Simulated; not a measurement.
**The substitutional impurity Sb_Ga in GaN (P6_3mc) at charge 0**

Wanted: the geometry of Sb_Ga at charge 0 in GaN (P6_3mc), and the states that it brings. We take a cell of 72 host atoms with 1 Ga taken out and 1 Sb put in.

Calculated with an electronic-structure code; plane-wave PAW DFT, r2SCAN; relaxation and single points of a defect supercell.

## 1. Set-up

The cell holds 72 atoms: 35 Ga, 36 N and 1 Sb. Its edges and angles: a = 9.550 Å, b = 9.550 Å, c = 10.368 Å, α = 90.0°, β = 90.0°, γ = 120.0°. It derives from GaN (space group P6_3mc). Nearest the centre at fractional (0.444, 0.556, 0.500): Sb34 at 0.00 Å, N11 at 1.95 Å, N43 at 1.95 Å, N35 at 1.95 Å, N40 at 1.95 Å, Ga9 at 3.18 Å, Ga13 at 3.18 Å, Ga41 at 3.18 Å.

Coordinates:

```xyz
72
Lattice="9.5498 0.0000 0.0000 -4.7749 8.2704 0.0000 0.0000 0.0000 10.3677" Properties=species:S:1:pos:R:3 pbc="T T T"
Ga    1.5916    0.9189    2.5873
Ga    0.0000    1.8379    5.1792
N     1.5916    0.9189    4.5405
N     0.0000    1.8379    1.9486
Ga    1.5916    0.9189    7.7711
Ga    0.0000    1.8379   10.3630
N     1.5916    0.9189    9.7243
N     0.0000    1.8379    7.1324
Ga    0.0000    3.6757    2.5873
Ga   -1.5916    4.5947    5.1792
N     0.0000    3.6757    4.5405
N    -1.5916    4.5947    1.9486
Ga    0.0000    3.6757    7.7711
Ga   -1.5916    4.5947   10.3630
N     0.0000    3.6757    9.7243
N    -1.5916    4.5947    7.1324
Ga   -1.5916    6.4325    2.5873
Ga   -3.1833    7.3515    5.1792
N    -1.5916    6.4325    4.5405
N    -3.1833    7.3515    1.9486
Ga   -1.5916    6.4325    7.7711
Ga   -3.1833    7.3515   10.3630
N    -1.5916    6.4325    9.7243
N    -3.1833    7.3515    7.1324
Ga    4.7749    0.9189    2.5873
Ga    3.1833    1.8379    5.1792
N     4.7749    0.9189    4.5405
N     3.1833    1.8379    1.9486
Ga    4.7749    0.9189    7.7711
Ga    3.1833    1.8379   10.3630
N     4.7749    0.9189    9.7243
N     3.1833    1.8379    7.1324
Ga    3.1833    3.6757    2.5873
Sb    1.5916    4.5947    5.1792
N     3.1833    3.6757    4.5405
N     1.5916    4.5947    1.9486
Ga    3.1833    3.6757    7.7711
Ga    1.5916    4.5947   10.3630
N     3.1833    3.6757    9.7243
N     1.5916    4.5947    7.1324
Ga    1.5916    6.4325    2.5873
Ga    0.0000    7.3515    5.1792
N     1.5916    6.4325    4.5405
N     0.0000    7.3515    1.9486
Ga    1.5916    6.4325    7.7711
Ga    0.0000    7.3515   10.3630
N     1.5916    6.4325    9.7243
N     0.0000    7.3515    7.1324
Ga    7.9582    0.9189    2.5873
Ga    6.3665    1.8379    5.1792
N     7.9582    0.9189    4.5405
N     6.3665    1.8379    1.9486
Ga    7.9582    0.9189    7.7711
Ga    6.3665    1.8379   10.3630
N     7.9582    0.9189    9.7243
N     6.3665    1.8379    7.1324
Ga    6.3665    3.6757    2.5873
Ga    4.7749    4.5947    5.1792
N     6.3665    3.6757    4.5405
N     4.7749    4.5947    1.9486
Ga    6.3665    3.6757    7.7711
Ga    4.7749    4.5947   10.3630
N     6.3665    3.6757    9.7243
N     4.7749    4.5947    7.1324
Ga    4.7749    6.4325    2.5873
Ga    3.1833    7.3515    5.1792
N     4.7749    6.4325    4.5405
N     3.1833    7.3515    1.9486
Ga    4.7749    6.4325    7.7711
Ga    3.1833    7.3515   10.3630
N     4.7749    6.4325    9.7243
N     3.1833    7.3515    7.1324
```

Known beforehand: the electronic dielectric constant, (5.83, 5.83, 6.02), and the static one, (10.10, 10.10, 11.19), computed on the host (DFPT, PBEsol, on the r2SCAN cell), and a cell off the functional's own equilibrium shifts the ionic part.

The cell's shortest repeat is 9.5 Å.

## 2. Relaxation, r2SCAN

Random displacements of about 0.05 Å break the site symmetry at the start, so that the relaxation can reach a distorted minimum if there is one. Forces are taken at one point at (¼, ¼, ¼).

q0.relax/input.yaml

```yaml
crystal:
  lattice:
    - [3.18327254, 0.0, 0.0]
    - [-1.59163627, 2.75679489, 0.0]
    - [0.0, 0.0, 5.18383161]
  atoms:
    - { symbol: Ga, position: [0.66666667, 0.33333333, 0.49910624] }
    - { symbol: Ga, position: [0.33333333, 0.66666667, 0.99910624] }
    - { symbol: "N", position: [0.66666667, 0.33333333, 0.87589376] }
    - { symbol: "N", position: [0.33333333, 0.66666667, 0.37589376] }
  supercell: [3, 3, 2]
  defects: [{ substitution: { at: 33, symbol: Sb } }]
basis:
  ecutwfc: 500
  xc_grid: 2
hamiltonian:
  xc: r2scan
  pseudopotentials: { kind: paw, paw: { folder: soft_1 } }
kpoints:
  mp_grid: { grid: [1, 1, 1], shift: [0.25, 0.25, 0.25] }
scf:
  occupations: { method: fixed }
  max_iter: 60
output:
  forces: true
  charged_corrections: { epsilon: [5.83, 5.83, 6.02], static_epsilon: [10.1, 10.1, 11.19] }
relax:
  f_tol: 0.02
  max_steps: 80
  random_displacement: { amplitude: 0.05, seed: 9491 }
checkpoint:
  write: "../q0.relax.run"
  compress: false
  write_wavefunctions: true
  write_every: 100000
```

Command:

```console
$ dft run input.yaml --threads 4 --pin off --max-ram 15073MiB --backend cpu --events-out ev --progress --plain --runs-dir out
```

Numbers of over 12 decimals in the logs are rounded to 6 here.

The log of the run:

```text
[... repeated set-up lines and file paths are left out, and long positions are rounded to six places ...]
Engine: dft, aarch64-unknown-linux-gnu
Pseudopotentials: kind: paw
Pseudopotential: Ga, paw, valence charge 13, recommended cutoff 500 eV (meta_gga), soft_1/Ga.paw
Pseudopotential: N, paw, valence charge 5, recommended cutoff 500 eV (meta_gga), soft_1/N.paw
Pseudopotential: Sb, paw, valence charge 15, recommended cutoff 500 eV (meta_gga), soft_1/Sb.paw
Functional definition: r2SCAN
  parameter k0 = 0.174
  parameter k1 = 0.065
  parameter a1 = 4.9479
  exchange = r2scan_x(k0 = k0, k1 = k1, a1 = a1)
  correlation = r2scan_c
Crystal: 72 atoms, lattice volume = 818.845 Å³
Basis set: ecut = 500 eV, 20899 PW (Γ), exchange–correlation on 144×144×160 points (8 copies of the dense FFT grid, shifted against one another)
Bands: 397, of which v1, the nominal top of the filled ones, is band 325 counted from 1 (324 counted from 0)
Symmetry: 1 space group operations
k-points: 1
Non-local potential: Ga, projectors of the file, l = 0: 2, l = 1: 2, l = 2: 3, l = 3: 1
Non-local potential: N, projectors of the file, l = 0: 2, l = 1: 2, l = 2: 1
Non-local potential: Sb, projectors of the file, l = 0: 2, l = 1: 2, l = 2: 2, l = 3: 1
PAW form: soft (Blöchl's): semilocal exchange-correlation on the pseudo side does not see the compensation charge
PAW frozen core: Ga, regenerated for the run's functional (the file was generated under x = pbe(κ = 0.804, μ = 0.219515), c = pbe(β = 0.066725))
PAW frozen core: N, regenerated for the run's functional (the file was generated under x = pbe(κ = 0.804, μ = 0.219515), c = pbe(β = 0.066725))
PAW frozen core: Sb, regenerated for the run's functional (the file was generated under x = pbe(κ = 0.804, μ = 0.219515), c = pbe(β = 0.066725))
PAW one-centre angular grid: Ga, 590 points (default); XC on 160 Gauss nodes
PAW one-centre angular grid: N, 302 points (default); XC on 160 Gauss nodes
PAW one-centre angular grid: Sb, 590 points (default); XC on 160 Gauss nodes
Initial density: superposition of atomic densities (chi_scale 0.1, normalization cell, long waves kept (reshape's long-wave potential 0.08 eV rms))
Initial wavefunctions: pseudopotential atomic-orbital guess
Functional: x = r2scan, c = r2scan; τ floored in thin density (d = 2e-4 eV/Å³)
SCF iter   1: F=—  HF=-153070.349986 eV  |F-HF|=—  |Δ(HF+E_count)|=         —  Δρ=1.16e-1  dr2=9.68e1  dr2_τ=1.06e1  ethr=3.10e-3  ⟨swp⟩=5.0  Hψ=1108  notcnv=0  defer=69
preconditioner: auto → Resta (q_TF=auto, 2.625 Å⁻¹)  ε∞=4.3  [insulator: Δε(μ)=0.733 eV  Ē_g=18.095 eV  n_scr=236 (ndim 8)  ℏωp=33.1 eV  f_vac=0.000  ε∞_Penn≈4.3]
SCF iter   2: F=—  HF=-153049.986218 eV  |F-HF|=—  |Δ(HF+E_count)|=    2.04e1  Δρ=5.13e-2  dr2=1.22e1  dr2_τ=1.43e0  ethr=3.10e-3  ⟨swp⟩=3.0  Hψ=762  notcnv=0  defer=69
SCF iter   3: F=—  HF=-153051.159104 eV  |F-HF|=—  |Δ(HF+E_count)|=    1.17e0  Δρ=1.86e-2  dr2=2.17e0  dr2_τ=1.44e-1  ethr=1.88e-3  ⟨swp⟩=2.0  Hψ=444  notcnv=0  defer=68
SCF iter   4: F=—  HF=-153051.079719 eV  |F-HF|=—  |Δ(HF+E_count)|=   7.94e-2  Δρ=5.24e-3  dr2=2.83e-1  dr2_τ=3.19e-2  ethr=3.34e-4  ⟨swp⟩=3.0  Hψ=437  notcnv=0  defer=70
SCF iter   5: F=—  HF=-153051.075962 eV  |F-HF|=—  |Δ(HF+E_count)|=   3.76e-3  Δρ=2.59e-3  dr2=3.98e-2  dr2_τ=3.49e-3  ethr=4.36e-5  ⟨swp⟩=3.0  Hψ=758  notcnv=0  defer=70
SCF iter   6: F=—  HF=-153051.085942 eV  |F-HF|=—  |Δ(HF+E_count)|=   9.98e-3  Δρ=7.05e-4  dr2=4.10e-3  dr2_τ=1.97e-4  ethr=6.12e-6  ⟨swp⟩=3.0  Hψ=654  notcnv=0  defer=70
SCF iter   7: F=—  HF=-153051.086441 eV  |F-HF|=—  |Δ(HF+E_count)|=   4.99e-4  Δρ=1.95e-4  dr2=3.52e-4  dr2_τ=3.43e-5  ethr=6.31e-7  ⟨swp⟩=2.0  Hψ=719  notcnv=0  defer=70
SCF iter   8: F=—  HF=-153051.086410 eV  |F-HF|=—  |Δ(HF+E_count)|=   3.12e-5  Δρ=5.93e-5  dr2=2.31e-5  dr2_τ=1.85e-6  ethr=5.42e-8  ⟨swp⟩=2.0  Hψ=650  notcnv=0  defer=70
SCF iter   9: F=-153051.086417 eV  HF=-153051.086422 eV  |F-HF|=4.76e-6  |Δ(HF+E_count)|=   1.23e-5  Δρ=2.49e-5  dr2=4.90e-6  dr2_τ=4.46e-7  ethr=1.54e-9  ⟨swp⟩=4.0  Hψ=1371  notcnv=0
SCF 1 converged in 9 iterations: F = -153051.086417 eV  dr2 = 4.90e-6
  greatest PAW one-centre occupation: 0.996 electrons in one spin orbital (limit 2), on the Sb atom at site 33 (counted from 0), in its partial waves of l = 2
relax step   1: F+E_penalty+E_count = -153051.08641707 eV  Δ(F+E_penalty+E_count) = +0.000e0 eV  max|allowed force component| = 4.928e0 eV/Å  Δτ_max = 0.0000 Å  (9 SCF iters, dr2 threshold 1.00e-5 eV, accepted)
[... the SCF cycles and remarks between the steps are left out from here to the last step ...]
relax step   2: F+E_penalty+E_count = -153053.93320064 eV  Δ(F+E_penalty+E_count) = -2.847e0 eV  max|allowed force component| = 2.977e0 eV/Å  Δτ_max = 0.1474 Å  (7 SCF iters, dr2 threshold 1.00e-4 eV, accepted)
relax step   3: F+E_penalty+E_count = -153055.16774622 eV  Δ(F+E_penalty+E_count) = -1.235e0 eV  max|allowed force component| = 1.077e0 eV/Å  Δτ_max = 0.1954 Å  (6 SCF iters, dr2 threshold 1.00e-4 eV, accepted)
relax step   4: F+E_penalty+E_count = -153055.31500309 eV  Δ(F+E_penalty+E_count) = -1.473e-1 eV  max|allowed force component| = 5.553e-1 eV/Å  Δτ_max = 0.2000 Å  (6 SCF iters, dr2 threshold 1.00e-4 eV, accepted)
relax step   5: F+E_penalty+E_count = -153055.34763274 eV  Δ(F+E_penalty+E_count) = -3.263e-2 eV  max|allowed force component| = 2.787e-1 eV/Å  Δτ_max = 0.0576 Å  (5 SCF iters, dr2 threshold 4.03e-5 eV, accepted)
relax step   6: F+E_penalty+E_count = -153055.36034813 eV  Δ(F+E_penalty+E_count) = -1.272e-2 eV  max|allowed force component| = 2.813e-1 eV/Å  Δτ_max = 0.0741 Å  (6 SCF iters, dr2 threshold 1.96e-5 eV, accepted)
relax step   7: F+E_penalty+E_count = -153055.37423588 eV  Δ(F+E_penalty+E_count) = -1.389e-2 eV  max|allowed force component| = 2.620e-1 eV/Å  Δτ_max = 0.0625 Å  (5 SCF iters, dr2 threshold 1.99e-5 eV, accepted)
relax step   8: F+E_penalty+E_count = -153055.40787359 eV  Δ(F+E_penalty+E_count) = -3.364e-2 eV  max|allowed force component| = 3.059e-1 eV/Å  Δτ_max = 0.1953 Å  (6 SCF iters, dr2 threshold 5.96e-5 eV, accepted)
relax step   9: F+E_penalty+E_count = -153055.42082377 eV  Δ(F+E_penalty+E_count) = -1.295e-2 eV  max|allowed force component| = 1.639e-1 eV/Å  Δτ_max = 0.0311 Å  (4 SCF iters, dr2 threshold 8.12e-5 eV, accepted)
relax step  10: F+E_penalty+E_count = -153055.43108014 eV  Δ(F+E_penalty+E_count) = -1.026e-2 eV  max|allowed force component| = 3.222e-2 eV/Å  Δτ_max = 0.0495 Å  (6 SCF iters, dr2 threshold 7.71e-6 eV, accepted)
SCF iter   1: F=—  HF=-153055.428793 eV  |F-HF|=—  |Δ(HF+E_count)|=         —  Δρ=8.74e-4  dr2=2.19e-3  dr2_τ=6.80e-3  ethr=3.64e-6  ⟨swp⟩=5.0  Hψ=898  notcnv=0  defer=70
SCF iter   2: F=—  HF=-153055.430635 eV  |F-HF|=—  |Δ(HF+E_count)|=   1.84e-3  Δρ=4.59e-4  dr2=5.89e-4  dr2_τ=9.53e-6  ethr=3.37e-7  ⟨swp⟩=2.0  Hψ=756  notcnv=0  defer=70
SCF iter   3: F=—  HF=-153055.430687 eV  |F-HF|=—  |Δ(HF+E_count)|=   5.18e-5  Δρ=6.65e-5  dr2=3.28e-5  dr2_τ=3.94e-6  ethr=9.06e-8  ⟨swp⟩=2.0  Hψ=647  notcnv=0  defer=64
SCF iter   4: F=—  HF=-153055.431199 eV  |F-HF|=—  |Δ(HF+E_count)|=   5.12e-4  Δρ=3.54e-5  dr2=8.99e-6  dr2_τ=1.45e-6  ethr=5.05e-9  ⟨swp⟩=2.0  Hψ=653  notcnv=0  defer=64
SCF iter   5: F=—  HF=-153055.431199 eV  |F-HF|=—  |Δ(HF+E_count)|=   6.43e-7  Δρ=1.04e-5  dr2=7.77e-7  dr2_τ=5.10e-8  ethr=1.38e-9  ⟨swp⟩=2.0  Hψ=653  notcnv=0  defer=64
SCF iter   6: F=-153055.431199 eV  HF=-153055.431199 eV  |F-HF|=3.22e-8  |Δ(HF+E_count)|=   2.20e-7  Δρ=3.11e-6  dr2=6.80e-8  dr2_τ=9.25e-9  ethr=1.54e-11  ⟨swp⟩=3.0  Hψ=1488  notcnv=0
SCF 11 converged in 6 iterations: F = -153055.431199 eV  dr2 = 6.80e-8
relax step  11: F+E_penalty+E_count = -153055.43119891 eV  Δ(F+E_penalty+E_count) = -1.188e-4 eV  max|allowed force component| = 1.691e-2 eV/Å  Δτ_max = 0.0049 Å  (6 SCF iters, accepted)
NSCF: frozen V_eff on 1 k-points
the band table was solved once a step of the walk had ended and its energy, with any forces and stress, was formed, with the checks that follow a solve (1536 applications of the Hamiltonian). They found nothing against the state; [...]
iter 1 solved again at ethr=1.05e-11 eV; its pass at ethr=3.10e-3 eV (dr2=6.82e-8 eV) is discarded
SCF iter   1: F=—  HF=-153055.431199 eV  |F-HF|=—  |Δ(HF+E_count)|=         —  Δρ=3.11e-6  dr2=6.80e-8  dr2_τ=9.25e-9  ethr=1.05e-11  ⟨swp⟩=1.0  Hψ=1103  notcnv=0
SCF iter   2: F=-153055.431199 eV  HF=-153055.431199 eV  |F-HF|=1.26e-8  |Δ(HF+E_count)|=   4.07e-9  Δρ=1.42e-6  dr2=1.22e-8  dr2_τ=1.56e-9  ethr=1.05e-11  ⟨swp⟩=4.0  Hψ=1344  notcnv=0
SCF 12 converged in 2 iterations: F = -153055.431199 eV  dr2 = 1.22e-8
NSCF: frozen V_eff on 1 k-points
the band table was solved once a step of the walk had ended and its energy, with any forces and stress, was formed, with the checks that follow a solve (1113 applications of the Hamiltonian). They found nothing against the state; [...]
SCF converged after 2 iterations
Free energy (F): -153055.431199 eV
Harris-Foulkes:  -153055.431199 eV  (|F-HF|=1.26e-8)
Internal energy: -153055.431199 eV  (E = F + TS)
E sigma→0 (E₀):  -153055.431199 eV
Fermi energy:    11.177789 eV
--- Per-component energies (eV) ---
  E_band       = -552.514981
  E_kinetic    = 8724.871092
  E_local      = -50969.654690  (includes V_loc(G=0)·N_el)
  E_nonlocal   = -1428.372212
  E_hartree    = 32073.703167
  E_xc         = -4211.942751
  E_vxc        = -5089.562748  (∫ρ·V_xc dr)
  E_paw        = -79647.199338  (= ΣΔE_a)
  E_vpaw       = -16215.028064  (= ΣTr[D̂ρ^β])
  E_aug_tail   = 0.000940  (compensation charges beyond the density's cutoff)
  E_vtau       = 277.824904  (kinetic-family band-sum trace: ∫τ·v_τ [+ j·A + Jᵃ·Aᵃ] dr)
  E_ewald      = -57573.421844
  E_core_change = -23.415563  (= ΣΔE_core)
  E_smearing   = -0.000000  (= −TS)
  E_closure    = 0.000000  (closes the sum)
  Σ components = -153055.431199   (vs F -153055.431199, Δ=0.00e0)
--- Forces (eV/Å), atoms counted from 1 ---
  atom   1  Ga    -0.00288975    -0.00403409     0.00093639
  atom   2  Ga    -0.00052411     0.00229839    -0.00617111
  [... 6 atoms left out ...]
  atom   9  Ga    -0.00931945    -0.01279128     0.00935466
  [... 1 atom left out ...]
  atom  11  N     -0.00362266     0.00882032    -0.00394195
  [... 1 atom left out ...]
  atom  13  Ga     0.00694174    -0.00086441     0.00246791
  [... 19 atoms left out ...]
  atom  33  Ga    -0.00041517    -0.01146590     0.00307098
  atom  34  Sb     0.00183541    -0.00886723     0.00832111
  atom  35  N      0.00474475     0.00487225    -0.00313456
  [... 4 atoms left out ...]
  atom  40  N     -0.01691385    -0.00210958     0.00055647
  atom  41  Ga    -0.00328244     0.00766354     0.00296560
  [... 1 atom left out ...]
  atom  43  N     -0.00167361     0.00484704    -0.00557664
  [... 1 atom left out ...]
  atom  45  Ga     0.00186120    -0.00412105     0.00380624
  [... 27 atoms left out ...]
  max |Σ_I F_I| component: 2.44e-3 eV/Å
--- Band table (eV) ---
  k-point 0: bands = ["-19.2885", "-19.2847", "-19.2165", "-19.2089", [... 389 left out ...] "18.8807", "18.9256", "19.0107", "19.0865"]
--- Relaxed structure (11 steps of the walk, 11 accepted, 0 SCFs on fresh bases) ---
  F+E_penalty+E_count = -153055.43119891 eV   max|allowed force component| = 1.691e-2 eV/Å
  atoms:
    - { symbol: Ga, position: [0.221633, 0.109866, 0.249368] }
    - { symbol: Ga, position: [0.108577, 0.220224, 0.498484] }
    [... 6 atoms left out ...]
    - { symbol: Ga, position: [0.222416, 0.444218, 0.236210] }
    [... 1 atom left out ...]
    - { symbol: N, position: [0.211632, 0.439010, 0.424650] }
    [... 1 atom left out ...]
    - { symbol: Ga, position: [0.216076, 0.441081, 0.759781] }
    [... 19 atoms left out ...]
    - { symbol: Ga, position: [0.555577, 0.444172, 0.236446] }
    - { symbol: Sb, position: [0.443217, 0.554945, 0.506687] }
    - { symbol: N, position: [0.559437, 0.439534, 0.424876] }
    [... 4 atoms left out ...]
    - { symbol: N, position: [0.444362, 0.555192, 0.763172] }
    - { symbol: Ga, position: [0.555383, 0.777099, 0.236512] }
    [... 1 atom left out ...]
    - { symbol: N, position: [0.559505, 0.786739, 0.425072] }
    [... 1 atom left out ...]
    - { symbol: Ga, position: [0.558270, 0.783421, 0.759823] }
    [... 27 atoms left out ...]
```

Wall time 5.7 min (4 threads of Arm Neoverse V1, shared host); peak memory 2.8 GiB.

Step by step:

| step | energy less that of the first step (eV) | largest force component (eV/Å) |
| --- | --- | --- |
| 1 | 0.0000 | 4.9276 |
| 2 | -2.8468 | 2.9769 |
| 3 | -4.0813 | 1.0767 |
| 4 | -4.2286 | 0.5553 |
| 5 | -4.2612 | 0.2787 |
| 6 | -4.2739 | 0.2813 |
| 7 | -4.2878 | 0.2620 |
| 8 | -4.3215 | 0.3059 |
| 9 | -4.3344 | 0.1639 |
| 10 | -4.3447 | 0.0322 |
| 11 | -4.3448 | 0.0169 |

The atoms that moved most (Å, from the sites as typed, ahead of the random displacement, the mean shift of all atoms taken out):

```csv
atom,dx,dy,dz,length
N40,0.004,0.000,0.780,0.780
Ga38,-0.005,0.002,-0.230,0.231
N11,-0.072,-0.042,-0.138,0.161
N35,0.063,-0.038,-0.136,0.154
N43,-0.002,0.077,-0.134,0.154
N15,-0.098,-0.051,0.097,0.147
N47,-0.007,0.110,0.097,0.147
Ga9,0.006,0.001,-0.138,0.139
```

The largest force component ends at 0.0169 eV/Å, within the tolerance of 0.02 eV/Å. The energy fell by 4.34 eV, counted from the randomly displaced start.

Neighbours of Sb34 at the end:

```
atom  distance (Å)
 N35         2.095
 N43         2.095
 N11         2.096
 N40         2.659
 Ga2         3.197
Ga10         3.198
Ga26         3.200
Ga42         3.202
Ga66         3.203
Ga58         3.204
Ga13         3.227
Ga37         3.233
Ga45         3.234
```

Among the bonds that opened: N40–Sb34 1.95 to 2.66 Å.

[end of part 1 of 2]

[Logs are printed without paths, hosts, clocks, repeated set-up lines and the standing remarks that a program may print on its own settings, such as how far it seeks lower states.]

[Hosts, paths, dates, database ids (printed as entryN), source tags and the programs' standing remarks are cut or masked in the printed files.]

[A defect's name tells the site on which it was built; relaxed atoms can leave that site.]

[For some hosts the program warned that the k-mesh of the response run may be too coarse for force constants and the static dielectric constant; such warnings are not shown here.]
